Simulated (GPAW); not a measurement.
# AlAs (F-43m): dielectric function, part 2 of 2

Aim: the dielectric function of AlAs (F-43m), with and without local fields.

GPAW 26.7.0; PBE and many-body steps on it, plane waves.

So far. Step 4 (ALDA response): The static value is 9.47. Step 5 (RPA response, local-field cutoff (10×10×10 mesh, 60 …): The static value is 9.91.

**6. RPA response, fewer bands (10×10×10 mesh, 6 bands, screening to 50 eV, broadening 0.2 eV)**

Level of this step: linear response, RPA, on PBE, plane waves, PAW (GPAW).

Contents of run.py:

```python
import json
import numpy as np
from gpaw.mpi import world
from gpaw.response.df import DielectricFunction

df = DielectricFunction('full.gpw',
    ecut=50,
    nbands=6,
    eta=0.2,
    frequencies={'type': 'nonlinear', 'domega0': 0.05, 'omega2': 10.0},
    intraband=False,
    txt='df.txt')
res = {'optical': {}, 'eels': []}
for d in 'x':
    y0, y = df.get_dielectric_function(direction=d, xc='RPA', filename=None)
    res['optical'][d] = [y0.real, y0.imag, y.real, y.imag]
res['w'] = df.get_frequencies()
for q_c in []:
    res['eels'].append(df.get_eels_spectrum(q_c=q_c, xc='RPA', filename=None))

if world.rank == 0:
    with open('result.json', 'w') as f:
        json.dump(res, f, default=lambda x: x.tolist())
```

Command:

```sh
mpirun -n 4 gpaw python run.py
```

Numbers of over 12 decimals in the logs are rounded to 6 here.

Output:

```text
Using integrator: PointIntegrator
NonLinearFrequencyDescriptor(from 0.000 to 18.426 eV, 210 points)
Nonperiodic BCs:  [False False False]
Using integrator: PointIntegrator
NonLinearFrequencyDescriptor(from 0.000 to 18.426 eV, 210 points)
Nonperiodic BCs:  [False False False]

Calculating chi0 body with:
    Ground state adapter containing:
    Number of spins: 1
    Number of kpoints: 1000
    Number of irreducible kpoints: 47
    Number of completely occupied states: 4
    Number of partially occupied states: 4
    Occupied states memory: 0.48828125 M / cpu

[...]
Ground state adapter containing:
    Number of spins: 1
    Number of kpoints: 1000
    Number of irreducible kpoints: 47
    Number of completely occupied states: 4
    Number of partially occupied states: 4
    Occupied states memory: 0.48828125 M / cpu

    Linear response parametrization:
    Number of frequency points: 210
    Planewave cutoff: 50.0
    Number of bands: 6
    Number of planewaves: 27
    Broadening (eta): 0.2
Integrating chi0 head and wings.

Symmetries of q_c:
    Direct symmetries (Uq -> q): 24
    Indirect symmetries (TUq -> q): 24
In total 48 allowed symmetries.

  [... matrices ...]
47 groups of equivalent kpoints. 95.3% reduction.

Integral kind: spectral function wings
```

Elapsed: 2.6 s, on 4 MPI ranks of AMD EPYC 9R45, shared host; peak memory 0.57 GiB.

Numbers from this step:

- ε at zero frequency: 8.217
- the same without local fields: 8.807

**7. RPA response, scissors (10×10×10 mesh, 60 bands, screening to 50 eV, broadening 0.2 eV)**

run.py, as its differences from that of step 6:

```diff
@@ -7,3 +7,3 @@
     ecut=50,
-    nbands=6,
+    nbands=60,
     eta=0.2,
@@ -11,2 +11,3 @@
     intraband=False,
+    eshift=1.0,
     txt='df.txt')
```

Command:

```sh
mpirun -n 4 gpaw python run.py
```

Output:

```text
Using integrator: PointIntegrator
NonLinearFrequencyDescriptor(from 0.000 to 75.623 eV, 367 points)
Nonperiodic BCs:  [False False False]
Using integrator: PointIntegrator
NonLinearFrequencyDescriptor(from 0.000 to 75.623 eV, 367 points)
Nonperiodic BCs:  [False False False]

Calculating chi0 body with:
    Ground state adapter containing:
    Number of spins: 1
    Number of kpoints: 1000
    Number of irreducible kpoints: 47
    Number of completely occupied states: 4
    Number of partially occupied states: 4
    Occupied states memory: 0.48828125 M / cpu

[...]
Ground state adapter containing:
    Number of spins: 1
    Number of kpoints: 1000
    Number of irreducible kpoints: 47
    Number of completely occupied states: 4
    Number of partially occupied states: 4
    Occupied states memory: 0.48828125 M / cpu

    Linear response parametrization:
    Number of frequency points: 367
    Planewave cutoff: 50.0
    Number of bands: 60
    Number of planewaves: 27
    Broadening (eta): 0.2
Integrating chi0 head and wings.

Symmetries of q_c:
    Direct symmetries (Uq -> q): 24
    Indirect symmetries (TUq -> q): 24
In total 48 allowed symmetries.

  [... matrices ...]
47 groups of equivalent kpoints. 95.3% reduction.

Integral kind: spectral function wings
```

Run time: 3.1 s. Hardware: 4 MPI ranks; peak memory 0.57 GiB.

This step gave:

```yaml
eps_at_zero_frequency: 7.475
the_same_without_local_fields: 8.270
```

The static value is 7.47.

**8. RPA response, unknown integration mode (10×10×10 mesh, 60 bands, screening to 30 eV, broadening 0.2 eV)**

run.py, as its differences from that of step 7:

```diff
@@ -6,3 +6,3 @@
 df = DielectricFunction('full.gpw',
-    ecut=50,
+    ecut=30,
     nbands=60,
@@ -11,3 +11,3 @@
     intraband=False,
-    eshift=1.0,
+    integrationmode='gaussian',
     txt='df.txt')
```

Command:

```sh
mpirun -n 4 gpaw python run.py
```

Output:

```text

--- the script ended with ---
ValueError: Integration mode "gaussian" not implemented.
```

Elapsed: 12 s, on 4 MPI ranks; peak memory 0.58 GiB.

The run stopped with an error after 12 s.

The program's words: ValueError: Integration mode "gaussian" not implemented.

The fault put into this input: unknown integration mode.

**9. The runs together**

Times are wall times on 4 MPI ranks of AMD EPYC 9R45, shared host, good to a factor of about two.

| run | ε(0) | without local fields | time |
| --- | --- | --- | --- |
| RPA response | 8.87 | 9.91 | 6.8 s |
| ALDA response | 9.47 | 9.91 | 4.1 s |
| RPA response, local-field cutoff (10×10×10 mesh, 60 bands, screening to 5 eV, broadening 0.2 eV) | 9.91 | 9.91 | 3.4 s |
| RPA response, fewer bands (10×10×10 mesh, 6 bands, screening to 50 eV, broadening 0.2 eV) | 8.22 | 8.81 | 2.6 s |
| RPA response, scissors (10×10×10 mesh, 60 bands, screening to 50 eV, broadening 0.2 eV) | 7.47 | 8.27 | 3.1 s |

**10. Outcome**

| Quantity | Value |
| --- | --- |
| RPA response | ε(0) 8.87 |
| ALDA response | ε(0) 9.47 |
| RPA response, local-field cutoff (10×10×10 mesh, 60 bands, screening to 5 eV, broadening 0.2 eV) | ε(0) 9.91 |
| RPA response, fewer bands (10×10×10 mesh, 6 bands, screening to 50 eV, broadening 0.2 eV) | ε(0) 8.22 |
| RPA response, scissors (10×10×10 mesh, 60 bands, screening to 50 eV, broadening 0.2 eV) | ε(0) 7.47 |

What this shows: In the optical limit the electronic ε(0) is 8.87, against 9.91 without local fields. ALDA response: ε(0) = 9.47. RPA response, local-field cutoff (10×10×10 mesh, 60 bands, screening to 5 eV, broadening 0.2 eV): ε(0) = 9.91. RPA response, fewer bands (10×10×10 mesh, 6 bands, screening to 50 eV, broadening 0.2 eV): ε(0) = 8.22. RPA response, scissors (10×10×10 mesh, 60 bands, screening to 50 eV, broadening 0.2 eV): ε(0) = 7.47. ε(0) converges slowly with a Γ-centred mesh, and this one is not shown settled. Unless a shift is named, the levels are those of the density functional, and only a kernel with a long-range part can bind an exciton.

[Paths, hosts, dates, memory and timing lines, banners, echoed tables and standing remarks are left out of the program output.]

[Logs are printed without paths, hosts, clocks, repeated set-up lines and the standing remarks that a program may print on its own settings, such as how far it seeks lower states.]

[Runs of the session that timed out or met a known fault of the program may be left out.]

[Hosts, paths, dates, database ids (printed as entryN), source tags and the programs' standing remarks are cut or masked in the printed files.]
